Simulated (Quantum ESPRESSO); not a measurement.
# NaCrO2: parallel and opposed starts, part 2 of 2

A self-consistent run ends on one state, which hangs on the start. Several orders of NaCrO2 are started in Quantum ESPRESSO and their energies compared.

Quantum ESPRESSO 7.5; LDA; plane waves with GBRV 1.5 LDA potentials, no spin-orbit coupling.

So far, largest spin moment in the atom's sphere (μB): step 2 (run 1, typed as ferro +) 2.42; step 3 (run 2, typed as antiferro q=(1/2,1/2,1/2) +−) 2.42.

**4. Run 3, typed as antiferro q=(0,0,1/2) +−**

This order needs a doubled cell of 8 atoms.

pw.in

```
&CONTROL
  calculation = 'scf'
  prefix = 'pwscf'
  outdir = './tmp'
  pseudo_dir = './pseudo'
  disk_io = 'nowf'
/
&SYSTEM
  ibrav = 0
  nat = 8
  ntyp = 4
  ecutwfc = 40
  ecutrho = 280
  nbnd = 47
  occupations = 'smearing'
  smearing = 'fd'
  degauss = 0.00367493
  nspin = 2
  starting_magnetization(1) = 0
  starting_magnetization(2) = 0.2143
  starting_magnetization(3) = -0.2143
  starting_magnetization(4) = 0
/
&ELECTRONS
  conv_thr = 1.6d-08
  electron_maxstep = 150
  mixing_beta = 0.3
/
ATOMIC_SPECIES
Na     22.9898 na_lda_v1.5.uspp.F.UPF
Cr1    51.9961 cr_lda_v1.5.uspp.F.UPF
Cr2    51.9961 cr_lda_v1.5.uspp.F.UPF
O      15.9990 o_lda_v1.2.uspp.F.UPF
CELL_PARAMETERS angstrom
   1.4862500000    0.8580870000    5.3218000000
  -1.4862500000    0.8580870000    5.3218000000
   0.0000000000   -3.4323480000   10.6436000000
ATOMIC_POSITIONS crystal
Na      0.5000000000    0.5000000000    0.2500000000
Na      0.5000000000    0.5000000000    0.7500000000
Cr1     0.0000000000    0.0000000000    0.0000000000
Cr2     0.0000000000    0.0000000000    0.5000000000
O       0.2671962800    0.2671962800    0.1335981400
O       0.2671962800    0.2671962800    0.6335981400
O       0.7328037200    0.7328037200    0.3664018600
O       0.7328037200    0.7328037200    0.8664018600
K_POINTS automatic
8 8 4 0 0 0
```

The run is started by

```sh
$ OMP_NUM_THREADS=1 mpirun -n 4 pw.x -nk 4 -in pw.in > pw.out
```

Log:

```text
     [... lines left out ...]
Program PWSCF v.7.5 starts
     [... lines left out ...]
     number of atoms/cell      =            8
     [... lines left out ...]
     number of electrons       =        70.00
     number of Kohn-Sham states=           47
     kinetic-energy cutoff     =      40.0000  Ry
     charge density cutoff     =     280.0000  Ry
     scf convergence threshold =      1.6E-08
     [... lines left out ...]
      4 Sym. Ops., with inversion, found
     [... lines left out ...]
     number of k points=    78  Fermi-Dirac smearing, width (Ry)=  0.0037
     [... lines left out ...]
     iteration # 11     ecut=    40.00 Ry     beta= 0.30
     [... lines left out ...]
     Magnetic moment per site  (integrated on atomic sphere of radius R)
     atom   1 (R=0.173)  charge=  8.0031  magn= -0.0000
     atom   2 (R=0.173)  charge=  8.0031  magn= -0.0000
     atom   3 (R=0.149)  charge= 11.0012  magn=  2.3051
     atom   4 (R=0.149)  charge= 11.0012  magn= -2.3051
     atom   5 (R=0.149)  charge=  5.5177  magn=  0.0083
     atom   6 (R=0.149)  charge=  5.5177  magn= -0.0083
     atom   7 (R=0.149)  charge=  5.5177  magn= -0.0083
     atom   8 (R=0.149)  charge=  5.5177  magn=  0.0083
     [... lines left out ...]
     the Fermi energy is    10.8717 ev
!    total energy              =    -670.91776412 Ry
     estimated scf accuracy    <       0.00000001 Ry
     smearing contrib. (-TS)   =      -0.00000007 Ry
     [... lines left out ...]
     total magnetization       =     0.00 Bohr mag/cell
     absolute magnetization    =     5.84 Bohr mag/cell
     convergence has been achieved in  11 iterations
```

The job ended after 2 min (4 MPI ranks of AMD EPYC 9R14 (Zen 4), shared host; peak memory 0.85 GiB).

Spin moment in the atom's sphere by atom:

| atom | spin moment in the atom's sphere (μB) |
| --- | --- |
| Na1 | 0.00 |
| Na2 | 0.00 |
| Cr3 | 2.31 |
| Cr4 | -2.31 |
| O5 | 0.01 |
| O6 | -0.01 |
| O7 | -0.01 |
| O8 | 0.01 |

Read from the output:

```yaml
smearing_term_ts: 9.08e-7 eV
magnetization: 0 μB
absolute_magnetization: 5.844 μB
final_state: antiferromagnetic
```

**5. Run 4, typed as no spin polarisation**

pw.in

```
&CONTROL
  calculation = 'scf'
  prefix = 'pwscf'
  outdir = './tmp'
  pseudo_dir = './pseudo'
  disk_io = 'nowf'
/
&SYSTEM
  ibrav = 0
  nat = 4
  ntyp = 3
  ecutwfc = 40
  ecutrho = 280
  nbnd = 26
  occupations = 'smearing'
  smearing = 'fd'
  degauss = 0.00367493
/
&ELECTRONS
  conv_thr = 8d-09
  electron_maxstep = 150
  mixing_beta = 0.3
/
ATOMIC_SPECIES
Na     22.9898 na_lda_v1.5.uspp.F.UPF
Cr     51.9961 cr_lda_v1.5.uspp.F.UPF
O      15.9990 o_lda_v1.2.uspp.F.UPF
CELL_PARAMETERS angstrom
   1.4862500000    0.8580870000    5.3218000000
  -1.4862500000    0.8580870000    5.3218000000
   0.0000000000   -1.7161740000    5.3218000000
ATOMIC_POSITIONS crystal
Na      0.5000000000    0.5000000000    0.5000000000
Cr      0.0000000000    0.0000000000    0.0000000000
O       0.2671962800    0.2671962800    0.2671962800
O       0.7328037200    0.7328037200    0.7328037200
K_POINTS automatic
8 8 8 0 0 0
```

Log:

```text
     [... lines left out ...]
Program PWSCF v.7.5 starts
     [... lines left out ...]
     number of atoms/cell      =            4
     [... lines left out ...]
     number of electrons       =        35.00
     number of Kohn-Sham states=           26
     kinetic-energy cutoff     =      40.0000  Ry
     charge density cutoff     =     280.0000  Ry
     scf convergence threshold =      8.0E-09
     [... lines left out ...]
     12 Sym. Ops., with inversion, found
     [... lines left out ...]
     number of k points=    65  Fermi-Dirac smearing, width (Ry)=  0.0037
     [... lines left out ...]
     iteration # 11     ecut=    40.00 Ry     beta= 0.30
     [... lines left out ...]
     the Fermi energy is    10.8257 ev
!    total energy              =    -335.39336839 Ry
     estimated scf accuracy    <          3.3E-09 Ry
     smearing contrib. (-TS)   =      -0.00309715 Ry
     [... lines left out ...]
     convergence has been achieved in  11 iterations
```

The job ended after 15 s (4 MPI ranks; peak memory 0.38 GiB; 58 s of CPU time).

Read from the output:

```yaml
smearing_term_ts: 0.04214 eV
final_state: non-magnetic (no spin polarisation)
```

**6. The states side by side**

An order is kept where moments of 0.15 μB or more survive with the typed signs; meshes match where a doubled cell samples the same k points as the first cell.

Orders:

| start | final state | typed order kept | energy over the lowest (meV a seeded atom) | largest site moment (μB) | net moment (μB a cell of the first run) | mesh matched | CPU time (s) |
| --- | --- | --- | --- | --- | --- | --- | --- |
| ferro + | ferromagnetic | yes | 71.54 | 2.422 | 3 | yes | 116.8 |
| antiferro q=(1/2,1/2,1/2) +- | antiferromagnetic | yes | 71.4 | 2.421 | 0 | yes | 593.1 |
| antiferro q=(0,0,1/2) +- | antiferromagnetic | yes | 0 | 2.305 | 0 | yes | 476.5 |
| no spin polarisation | non-magnetic | - | 891.4 | 0 | 0 | yes | 58.05 |

**7. A Heisenberg model**

E = −Σ J e·e over ordered pairs of unit vectors, so each pair counts twice. As many shells are taken as there are differences of energy, so the couplings are solved for and no residual tests the model; further shells are folded in, and shells whose pairs keep their relative signs in all orders cancel and are not probed. Couplings from the energies:

| pair | distance (Å) | neighbours an atom | J (meV) |
| --- | --- | --- | --- |
| Cr-Cr | 2.973 | 6 | -8.937 |
| Cr-Cr | 5.592 | 6 | -0.01172 |

**8. Outcome**

```yaml
lowest_state_found: antiferromagnetic (from antiferro q=(0,0,1/2) +-)
largest_site_moment: 2.31 μB
next_state_with_moments: antiferromagnetic, 71.4 meV a seeded atom higher
state_without_moments: 891 meV a seeded atom higher
j_of_the_weightiest_shell: -8.94 meV
```

In words: Forming the moments gains more than four times the spread of the orders, as local moments do. The largest moment changes by 4.8 % between the kept orders, as for well localised moments. Only these 4 starts were compared; other wavevectors, canted and longer-period orders were not. No Hubbard term acts here. In such compounds local and semilocal functionals without one often delocalise the d electrons, and can shrink or lose moments and miss the size, sign and order of the couplings.

[Logs and program files are shortened in this print: banners, set-up blocks, solver, clock and traceback lines can be left out without a mark of their own.]

[Logs are printed without paths, hosts, clocks, repeated set-up lines and the standing remarks that a program may print on its own settings, such as how far it seeks lower states.]

[Hosts, paths, dates, database ids (printed as entryN), source tags and the programs' standing remarks are cut or masked in the printed files.]

[Where a cell is said to come from a database of computed structures, the database is the Materials Project.]
